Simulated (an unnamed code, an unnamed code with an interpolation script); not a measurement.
## From a coarse GW mesh to bands everywhere: BaTiO3 (Pm-3m)

G0W0 gives levels on a mesh alone; what do the bands of BaTiO3 (Pm-3m) look like between the points?

Calculated with the unnamed code; LDA, Wannier functions and G0W0, plane waves, PAW.

**What was measured.**

- Gap 3.2 eV: optical gap from first-derivative diffuse reflectance spectrum; UV-vis diffuse reflectance; powder (“Influence of Rapid Heat Treatment on the Photocatalytic Activity and Stability of Barium Titanates Against a Broad Range of Pollutants”, 2024, pmc:11596716).

- Gap 3.28 eV: optical gap from first-derivative diffuse reflectance spectrum; UV-vis diffuse reflectance; powder (commercial cubic reference powder, crystallite size 31.8 nm) (“Influence of Rapid Heat Treatment on the Photocatalytic Activity and Stability of Barium Titanates Against a Broad Range of Pollutants”, 2024, pmc:11596716).

## (1) Starting point

It takes space group Pm-3m (No. 221, cubic). Conventional cell: a = 4.006 Å, b = 4.006 Å, c = 4.006 Å, α = 90.00°, β = 90.00°, γ = 90.00°. Nearest to Ba lie 12 O at 2.83 Å. Ti has 6 O at 2.00 Å nearest. O has 2 Ti at 2.00 Å and 4 Ba at 2.83 Å nearest. Farther neighbours and most contacts between anions are not listed.

The cell and positions come from the Crystallography Open Database and are kept as given unless a step says otherwise. Spin-orbit coupling is left out unless a step names it.

## (2) LDA bands

The cheap functional maps the bands first; the places of the edges decide which points the dearer methods must see.

This step: DFT, LDA, plane waves, PAW; PAW set soft_1.

input.yaml reads:

```yaml
crystal:
  lattice:
    - [4.006, 0.0, 0.0]
    - [0.0, 4.006, 0.0]
    - [0.0, 0.0, 4.006]
  atoms:
    - { symbol: Ba, position: [0.5, 0.5, 0.5] }
    - { symbol: Ti, position: [0.0, 0.0, 0.0] }
    - { symbol: O, position: [0.5, 0.0, 0.0] }
    - { symbol: O, position: [0.0, 0.5, 0.0] }
    - { symbol: O, position: [0.0, 0.0, 0.5] }
kpoints:
  mp_grid: { grid: [4, 4, 4] }
  band_path:
    path:
      - [[0.0, 0.0, 0.0], [0.0, 0.5, 0.0], [0.5, 0.5, 0.0], [0.0, 0.0, 0.0], [0.5, 0.5, 0.5], [0.0, 0.5, 0.0]]
      - [[0.5, 0.5, 0.5], [0.5, 0.5, 0.0]]
    npoints: 10
hamiltonian:
  xc: lda
  pseudopotentials: { kind: paw, paw: { folder: soft_1 }, xc_functional: pbe }
scf:
  occupations: { method: fermi_dirac, width: 0.02 }
  n_extra_bands: 34
output:
  eigenvalues: true
  forces: true
  stress: true
  fatbands: true
  write_density: true
  write_potential: true
  elf: true
  volumetric_format: npy
```

Command:

```console
> dft run input.yaml --threads 3 --pin off --max-ram 92160MiB --backend cuda --events-out ev --progress --plain --runs-dir out --devices 1 --max-vram 13GiB
```

Numbers of over 12 decimals in the logs are rounded to 6 here.

The log of the run:

```text
scf.n_extra_bands = 34 over 20 filled bands (N_el = 40.0): the run solves 54 bands
GPUs: using 1 of 1 available (devices: 1).
Engine: dft, x86_64-unknown-linux-gnu
Pseudopotentials: kind: paw
Pseudopotential: Ba, paw, valence charge 10, recommended cutoff 420 eV (normal), soft_1/Ba.paw
Pseudopotential: Ti, paw, valence charge 12, recommended cutoff 420 eV (normal), soft_1/Ti.paw
Pseudopotential: O, paw, valence charge 6, recommended cutoff 420 eV (normal), soft_1/O.paw
Functional definition: SPW92
  exchange = slater_x
  correlation = pw_c
device memory: the entry about to start is reckoned to put 1.9 GiB on a device that reports 31.9 GiB free (of which the cap on the GPU budget leaves the run 13.0 GiB)
GPU FFT provider: cuFFT
GPU libraries: cuBLAS 13.8.2, cuFFT 12.4.0, cuSOLVER 12.3.4
Crystal: 5 atoms, lattice volume = 64.288 Å³
Basis set: ecut = 420 eV, 1237 PW (Γ)
Bands: 54, of which v1, the nominal top of the filled ones, is band 20 counted from 1 (19 counted from 0)
Symmetry: 48 space group operations
Space group: Pm-3m (ITA 221), of the structure as read, at distance tolerance 4.0e-5 Å
k-points: 10 of 64
Non-local potential: Ba, projectors of the file, l = 0: 3, l = 1: 2, l = 2: 2, l = 3: 2
Non-local potential: Ti, projectors of the file, l = 0: 3, l = 1: 2, l = 2: 3, l = 3: 1
Non-local potential: O, projectors of the file, l = 0: 2, l = 1: 2, l = 2: 1
PAW form: soft (Blöchl's): semilocal exchange-correlation on the pseudo side does not see the compensation charge
PAW frozen core: Ba, regenerated for the run's functional, and the local potential with it (the file was generated under x = pbe(κ = 0.804, μ = 0.219515), c = pbe(β = 0.066725))
PAW frozen core: Ti, regenerated for the run's functional, and the local potential with it (the file was generated under x = pbe(κ = 0.804, μ = 0.219515), c = pbe(β = 0.066725))
PAW frozen core: O, regenerated for the run's functional, and the local potential with it (the file was generated under x = pbe(κ = 0.804, μ = 0.219515), c = pbe(β = 0.066725))
PAW one-centre angular grid: Ba, 194 points (default); XC on 64 Gauss nodes
PAW one-centre angular grid: Ti, 590 points (default); XC on 64 Gauss nodes
PAW one-centre angular grid: O, 110 points (default); XC on 64 Gauss nodes
Initial density: superposition of atomic densities (chi_scale 0.1, normalization cell, long waves kept (reshape's long-wave potential 0.00 eV rms))
Initial wavefunctions: pseudopotential atomic-orbital guess
GPU buffer pool allocated for 19683 grid points (all kernels)
GPU transforms: local potential and band sums: pruned to the plane-wave sphere, on 27×27×27
Functional: x = slater, c = lda
SCF iter   1: F=—  HF=-9905.089169 eV  |F-HF|=—  |Δ(HF+E_count)|=         —  Δρ=5.72e-2  dr2=2.23e0  ethr=3.10e-3  ⟨swp⟩=6.1  Hψ=2753  notcnv=0  defer=115
preconditioner: auto → Resta (q_TF=auto, 2.521 Å⁻¹)  ε∞=2.6  [insulator: Δε(μ)=2.099 eV  Ē_g=20.208 eV  σ=0.020 eV  W_gap=1.00  n_scr=18 (ndim 8)  ℏωp=25.4 eV  f_vac=0.000  D(μ)=0.00/eV (n_scr^D=0)  ε∞_Penn≈2.6]
SCF iter   2: F=—  HF=-9904.650961 eV  |F-HF|=—  |Δ(HF+E_count)|=   4.38e-1  Δρ=2.56e-2  dr2=6.11e-1  ethr=3.10e-3  ⟨swp⟩=2.0  Hψ=692  notcnv=0  defer=274
SCF iter   3: F=—  HF=-9904.517149 eV  |F-HF|=—  |Δ(HF+E_count)|=   1.34e-1  Δρ=4.87e-3  dr2=2.19e-2  ethr=1.53e-3  ⟨swp⟩=2.0  Hψ=474  notcnv=0  defer=275
SCF iter   4: F=—  HF=-9904.512948 eV  |F-HF|=—  |Δ(HF+E_count)|=   4.20e-3  Δρ=5.81e-4  dr2=1.20e-4  ethr=5.48e-5  ⟨swp⟩=2.3  Hψ=526  notcnv=0  defer=273
SCF iter   5: F=—  HF=-9904.512893 eV  |F-HF|=—  |Δ(HF+E_count)|=   5.48e-5  Δρ=8.47e-5  dr2=5.01e-6  ethr=2.99e-7  ⟨swp⟩=2.1  Hψ=465  notcnv=0  defer=273
SCF iter   6: F=—  HF=-9904.513108 eV  |F-HF|=—  |Δ(HF+E_count)|=   2.15e-4  Δρ=1.81e-5  dr2=2.02e-7  ethr=1.25e-8  ⟨swp⟩=1.8  Hψ=580  notcnv=0  defer=273
SCF iter   7: F=-9904.513108 eV  HF=-9904.513108 eV  |F-HF|=1.83e-9  |Δ(HF+E_count)|=   1.46e-8  Δρ=1.98e-6  dr2=3.32e-9  ethr=2.50e-10  ⟨swp⟩=16.0  Hψ=4673  notcnv=0
SCF 1 converged in 7 iterations: F = -9904.513108 eV  dr2 = 3.32e-9
  Residual-converged pass: ⟨swp⟩=1.2  Hψ=582  notcnv=0  max |occ|·‖R‖ = 6.9e-9 eV (tolerance 1.0e-8 eV)  dr2=3.32e-9  dr2_onsite=2.12e-10  max |Δocc| = 0.0e0
[...]
device memory: the entry about to start is reckoned to put 2.8 GiB on a device that reports 31.8 GiB free (of which the cap on the GPU budget leaves the run 13.0 GiB)
NSCF: frozen V_eff on 62 k-points, pencils in batches of 32, up to order 240
SCF converged after 7 iterations
Free energy (F): -9904.513108 eV
Harris-Foulkes:  -9904.513108 eV  (|F-HF|=1.83e-9)
Internal energy: -9904.513108 eV  (E = F + TS)
E sigma→0 (E₀):  -9904.513108 eV
Fermi energy:    10.713342 eV
--- Per-component energies (eV) ---
  E_band       = -153.069572
  E_kinetic    = 940.457325
  E_local      = -2180.032490  (includes V_loc(G=0)·N_el)
  E_nonlocal   = 319.990318
  E_hartree    = 830.844004
  E_xc         = -525.651083
  E_vxc        = -548.746099  (∫ρ·V_xc dr)
  E_paw        = -6472.616407  (= ΣΔE_a)
  E_vpaw       = -346.427817  (= ΣTr[D̂ρ^β])
  E_aug_tail   = 0.002194  (compensation charges beyond the density's cutoff)
  E_ewald      = -2818.406203
  E_core_change = 0.899235  (= ΣΔE_core)
  E_smearing   = -0.000000  (= −TS)
  E_closure    = 0.000000  (closes the sum)
  Σ components = -9904.513108   (vs F -9904.513108, Δ=0.00e0)
--- Forces (eV/Å), atoms counted from 1 ---
  atom   1  Ba     0.00000000     0.00000000     0.00000000
  atom   2  Ti     0.00000000    -0.00000000    -0.00000000
  atom   3  O      0.00000000    -0.00000000    -0.00000000
  atom   4  O      0.00000000     0.00000000     0.00000000
  atom   5  O      0.00000000    -0.00000000     0.00000000
  max |Σ_I F_I| component: 4.08e-29 eV/Å
--- Stress (GPa, compression-positive) ---
       -9.247299       0.000000       0.000000
        0.000000      -9.247299       0.000000
        0.000000       0.000000      -9.247299
  P = ⅓ Tr σ = -9.2473 GPa (-92.473 kbar)
--- Band table (eV; the first three rows and the last of 10) ---
  k-point 0: bands = [... 16 lower, 8.7357, 9.7565, 9.7565, 9.7565, 11.5616, 11.5616, 11.5616, 13.8264, ... 30 higher]
  k-point 1: bands = [... 16 lower, 8.3108, 8.6488, 9.4217, 9.4217, 11.6255, 12.5394, 12.5394, 13.8296, ... 30 higher]
  k-point 2: bands = [... 16 lower, 8.0177, 8.0177, 9.1815, 9.1815, 11.6920, 13.3288, 13.3288, 13.8322, ... 30 higher]
  k-point 9: bands = [... 16 lower, 7.5032, 9.8561, 9.8561, 9.8561, 14.0131, 14.0131, 14.0131, 16.6269, ... 30 higher]
```

It took 5.6 s on 1 × NVIDIA H100 80GB HBM3 (shared by 6 runs) with 3 threads of AMD EPYC 7R13 (Zen 3), shared host; peak memory 0.96 GiB; 5 s of CPU time.

In the SCF lines HF is the Harris–Foulkes energy and dr2 the Hartree energy of the density residual, in eV; the loop may stop once dr2 is under the threshold and the program's other checks hold. Hψ counts applications of the Hamiltonian.

Numbers from this step:

| Item | Value |
| --- | --- |
| pressure | -9.247 GPa |
| filled bands | 20 |
| gap | 1.706 eV |
| valence top at | R |
| conduction bottom at | Γ |
| least direct gap | 1.805 eV |

The gap is indirect, with the least direct gap 0.10 eV higher. The pressure of -9 GPa says that this functional would shrink the cell; it is kept.

Valence density in the ac plane at fractional y = 0.000, with atoms of Ti and O within 0.2 Å of it. It is the smooth field of the valence electrons, not physical close to the nuclei.

Ten even steps from '_' (0 e/Å³) to '@' (11 e/Å³), each cell a mean:
```
%%**..____..==++--..____--**
==::________::::..______..--
____________________________
____________________________
....______________________..
==::____________________..--
##==..__________________::++
++--..__________________::==
::..______________________..
____________________________
____________________________
::..________....__________..
##++..____..--==::..____::**
@@##::____::++##==..____==%%
```
Columns run along a (4.0 Å), rows up along c (4.0 Å). Atoms in or near the plane, at fractional coordinates: Ti at (0.00, 0.00), O at (0.50, 0.00), O at (0.00, 0.50).

ELF in the ac plane at fractional y = 0.000, with atoms of Ti and O within 0.2 Å of it. It is the smooth field of the valence electrons, not physical close to the nuclei.

Ten even steps from '_' (0.00) to '@' (0.81), each cell a mean:
```
%%@@**::##@@%%**@@@@==--%%@@
@@%%==..**@@@@@@@@@@--..**%%
==--..__--**%%@@%%++..__..--
====--....::++++==::....--==
@@@@%%==..____..____::++@@@@
%%@@@@##::__________==%%@@@@
==##@@%%--________..++@@@@**
**%%@@%%::__________++%%@@%%
@@@@%%++..__________::**@@@@
##**++::....::--::....--**##
::::..__::++%%%%##==..__..::
##**::..++%%@@@@@@%%--..==**
%%@@**::**@@%%##@@@@==--%%@@
##%%##::##@@**==%%@@====@@%%
```
Columns run along a (4.0 Å), rows up along c (4.0 Å). Atoms in or near the plane, at fractional coordinates: Ti at (0.00, 0.00), O at (0.50, 0.00), O at (0.00, 0.50).

## (3) Wannier functions (O:2p Ti:3d) on 8×8×8

Localised functions give a small Hamiltonian that interpolates between mesh points at no cost.

This step: maximally localised Wannier functions, LDA, plane waves, PAW; PAW set soft_1.

input.yaml, the sections that differ from step 2:

```yaml
kpoints:
  mp_grid: { grid: [4, 4, 4] }
scf:
  occupations: { method: fixed }
  n_extra_bands: 34
output:
  wannier:
    kmesh: [8, 8, 8]
    projections: [{ species: O, l: p, shell: 2 }, { species: Ti, l: d, shell: 3 }]
    minimise: true
    write_hr: true
    seedname: w
    conv_tol: 1.0e-06
    max_iter: 20000
    stability_check: false
    disentanglement:
      window: [5.21, 18.56]
      frozen_window: [5.21, 13.76]
      conv_tol: 1.0e-08
# crystal, hamiltonian: as in step 2
```

The log of the run:

```text
[...]
GPUs: using 1 of 1 available (devices: 1).
[...]
GPU FFT provider: cuFFT
GPU libraries: cuBLAS 13.8.2, cuFFT 12.4.0, cuSOLVER 12.3.4
Crystal: 5 atoms, lattice volume = 64.288 Å³
Basis set: ecut = 420 eV, 1237 PW (Γ)
Bands: 54, of which v1, the nominal top of the filled ones, is band 20 counted from 1 (19 counted from 0)
Symmetry: 48 space group operations
[...]
k-points: 10 of 64
[...]
GPU buffer pool allocated for 19683 grid points (all kernels)
[...]
SCF iter   1: F=—  HF=-9905.089355 eV  |F-HF|=—  |Δ(HF+E_count)|=         —  Δρ=5.73e-2  dr2=2.24e0  ethr=3.10e-3  ⟨swp⟩=4.8  Hψ=1953  notcnv=0  defer=307
[...]
SCF iter   9: F=-9904.513108 eV  HF=-9904.513108 eV  |F-HF|=1.23e-9  |Δ(HF+E_count)|=   1.00e-9  Δρ=1.53e-6  dr2=1.46e-9  ethr=6.09e-11  ⟨swp⟩=1.0  Hψ=957  notcnv=0
SCF 1 converged in 9 iterations: F = -9904.513108 eV  dr2 = 1.46e-9
[...]
NSCF: frozen V_eff on 10 k-points
the band table was solved once the SCF had ended and its energy, with any forces and stress, was formed, with the checks that follow a solve (1951 applications of the Hamiltonian). They found nothing against the state; the energy, forces and stress were not computed again (output.eigenvalues in the input reference)
[...]
NSCF: frozen V_eff on 38 k-points, pencils in batches of 32, up to order 216
the Wannier pass solved 38 of the 512 points of its mesh, and has the states at the others by symmetry: states obtained by the crystal's operations at points that were solved too leave a residual of 2.15e-13 eV (read by the count's bands and the next), within 5.56e-6 eV
SCF converged after 9 iterations
Free energy (F): -9904.513108 eV
[...]
Internal energy: -9904.513108 eV  (E = F + TS)
E sigma→0 (E₀):  -9904.513108 eV
Fermi energy:    9.856092 eV
[...]
--- Band table (eV; the first three rows and the last of 10) ---
  k-point 0: bands = [... 16 lower, 8.7357, 9.7565, 9.7565, 9.7565, 11.5617, 11.5617, 11.5617, 13.8264, ... 30 higher]
  k-point 1: bands = [... 16 lower, 8.3108, 8.6488, 9.4217, 9.4217, 11.6255, 12.5394, 12.5394, 13.8296, ... 30 higher]
  k-point 2: bands = [... 16 lower, 8.0177, 8.0177, 9.1815, 9.1815, 11.6920, 13.3289, 13.3289, 13.8322, ... 30 higher]
  k-point 9: bands = [... 16 lower, 7.5032, 9.8561, 9.8561, 9.8561, 14.0131, 14.0131, 14.0131, 16.6269, ... 30 higher]
Wannier search: line search 1 of at most 20000: gauge-dependent spread (as the search counts it) 0.3971154 Å², largest recent change 5.7e-2 Å² against conv_tol 1.0e-6 Å², 0 stops escaped
```

Elapsed: 9.5 s, on 1 × NVIDIA H100 80GB HBM3 (shared by 6 runs) with 3 threads; peak memory 1.1 GiB; 11 s of CPU time.

This step gave:

* gauge-invariant spread: 14.60 Å²
* diagonal spread: 4.80e-23 Å²
* off-diagonal spread: 0.2832 Å²
* total spread: 14.88 Å²
* least projectability: 0.6646
* localisation steps: 34
* disentanglement steps: 121
* r.m.s. interpolation error: 1.10e-4 eV
* r.m.s. error near the gap: 1.14e-4 eV

Near the gap the model misses directly solved bands by 0.1 meV r.m.s. and by 1 meV at most in the window tested. This tests the starting bands, not the corrections carried with them.

Wannier functions, by row:

| function | x (Å) | y (Å) | z (Å) | spread (Å²) | nearest atom | distance (Å) |
| --- | --- | --- | --- | --- | --- | --- |
| 1 | 2.003 | 0 | 0 | 1.331 | O3 | 0 |
| 2 | 2.003 | 0 | 0 | 0.816 | O3 | 0 |
| 3 | 2.003 | 0 | 0 | 1.331 | O3 | 0 |
| 4 | 0 | 2.003 | 0 | 1.331 | O4 | 0 |
| 5 | 0 | 2.003 | 0 | 1.331 | O4 | 0 |
| 6 | 0 | 2.003 | 0 | 0.816 | O4 | 0 |
| 7 | 0 | 0 | 2.003 | 0.816 | O5 | 0 |
| 8 | 0 | 0 | 2.003 | 1.331 | O5 | 0 |
| 9 | 0 | 0 | 2.003 | 1.331 | O5 | 0 |
| 10 | 0 | 0 | 0 | 0.717 | Ti2 | 0 |
| 11 | 0 | 0 | 0 | 1.003 | Ti2 | 0 |
| 12 | 0 | 0 | 0 | 1.003 | Ti2 | 0 |
| 13 | 0 | 0 | 0 | 0.717 | Ti2 | 0 |
| 14 | 0 | 0 | 0 | 1.003 | Ti2 | 0 |

Frozen up to 3.91 eV; above it the model need not follow the bands. Electronic bands along the path, in eV, zero at the valence-band top:

| point | band 17 | band 18 | band 19 | band 20 | band 21 | band 22 | band 23 | band 24 |
| --- | --- | --- | --- | --- | --- | --- | --- | --- |
| Γ | -1.12 | -0.10 | -0.10 | -0.10 | 1.71 | 1.71 | 1.71 | 3.97 |
| halfway | -1.55 | -1.21 | -0.43 | -0.43 | 1.77 | 2.68 | 2.68 | 3.97 |
| X | -1.84 | -1.84 | -0.67 | -0.67 | 1.84 | 3.47 | 3.47 | 3.98 |
| halfway | -1.36 | -1.27 | -1.08 | -0.48 | 2.74 | 3.48 | 3.60 | 4.64 |
| M | -1.71 | -0.83 | -0.83 | -0.05 | 3.49 | 3.49 | 3.91 | 4.86 |
| halfway | -1.47 | -1.01 | -0.93 | -0.45 | 2.64 | 2.78 | 3.03 | 4.54 |
| Γ | -1.12 | -0.10 | -0.10 | -0.10 | 1.71 | 1.71 | 1.71 | 3.97 |
| halfway | -2.33 | -0.69 | -0.69 | -0.59 | 3.13 | 3.15 | 3.15 | 5.94 |
| R | -2.35 | 0.00 | 0.00 | 0.00 | 4.16 | 4.16 | 4.16 | 7.70 |
| halfway | -2.15 | -0.89 | -0.57 | -0.49 | 3.25 | 3.69 | 3.71 | 5.91 |
| X | -1.84 | -1.84 | -0.67 | -0.67 | 1.84 | 3.47 | 3.47 | 3.98 |
| jump to R | -2.35 | 0.00 | 0.00 | 0.00 | 4.16 | 4.16 | 4.16 | 7.70 |
| halfway | -2.45 | -0.51 | -0.51 | -0.02 | 3.80 | 3.80 | 4.03 | 6.39 |
| M | -1.71 | -0.83 | -0.83 | -0.05 | 3.49 | 3.49 | 3.91 | 4.86 |

The same for Kohn-Sham, solved directly:

| point | band 17 | band 18 | band 19 | band 20 | band 21 | band 22 | band 23 | band 24 |
| --- | --- | --- | --- | --- | --- | --- | --- | --- |
| Γ | -1.12 | -0.10 | -0.10 | -0.10 | 1.71 | 1.71 | 1.71 | 3.97 |
| X | -1.84 | -1.84 | -0.67 | -0.67 | 1.84 | 3.47 | 3.47 | 3.98 |
| M | -1.71 | -0.83 | -0.83 | -0.05 | 3.49 | 3.49 | 3.91 | 4.82 |
| Γ | -1.12 | -0.10 | -0.10 | -0.10 | 1.71 | 1.71 | 1.71 | 3.97 |
| R | -2.35 | 0.00 | 0.00 | 0.00 | 4.16 | 4.16 | 4.16 | 6.77 |
| X | -1.84 | -1.84 | -0.67 | -0.67 | 1.84 | 3.47 | 3.47 | 3.98 |
| R | -2.35 | 0.00 | 0.00 | 0.00 | 4.16 | 4.16 | 4.16 | 6.77 |
| M | -1.71 | -0.83 | -0.83 | -0.05 | 3.49 | 3.49 | 3.91 | 4.82 |

(Continued in part 2 of 2.)

[Paths, hosts, dates, memory and timing lines, banners, echoed tables and standing remarks are left out of the program output.]

[Logs are printed without paths, hosts, clocks, repeated set-up lines and the standing remarks that a program may print on its own settings, such as how far it seeks lower states.]

[Runs of the session that timed out or met a known fault of the program may be left out.]

[Hosts, paths, dates, database ids (printed as entryN), source tags and the programs' standing remarks are cut or masked in the printed files.]
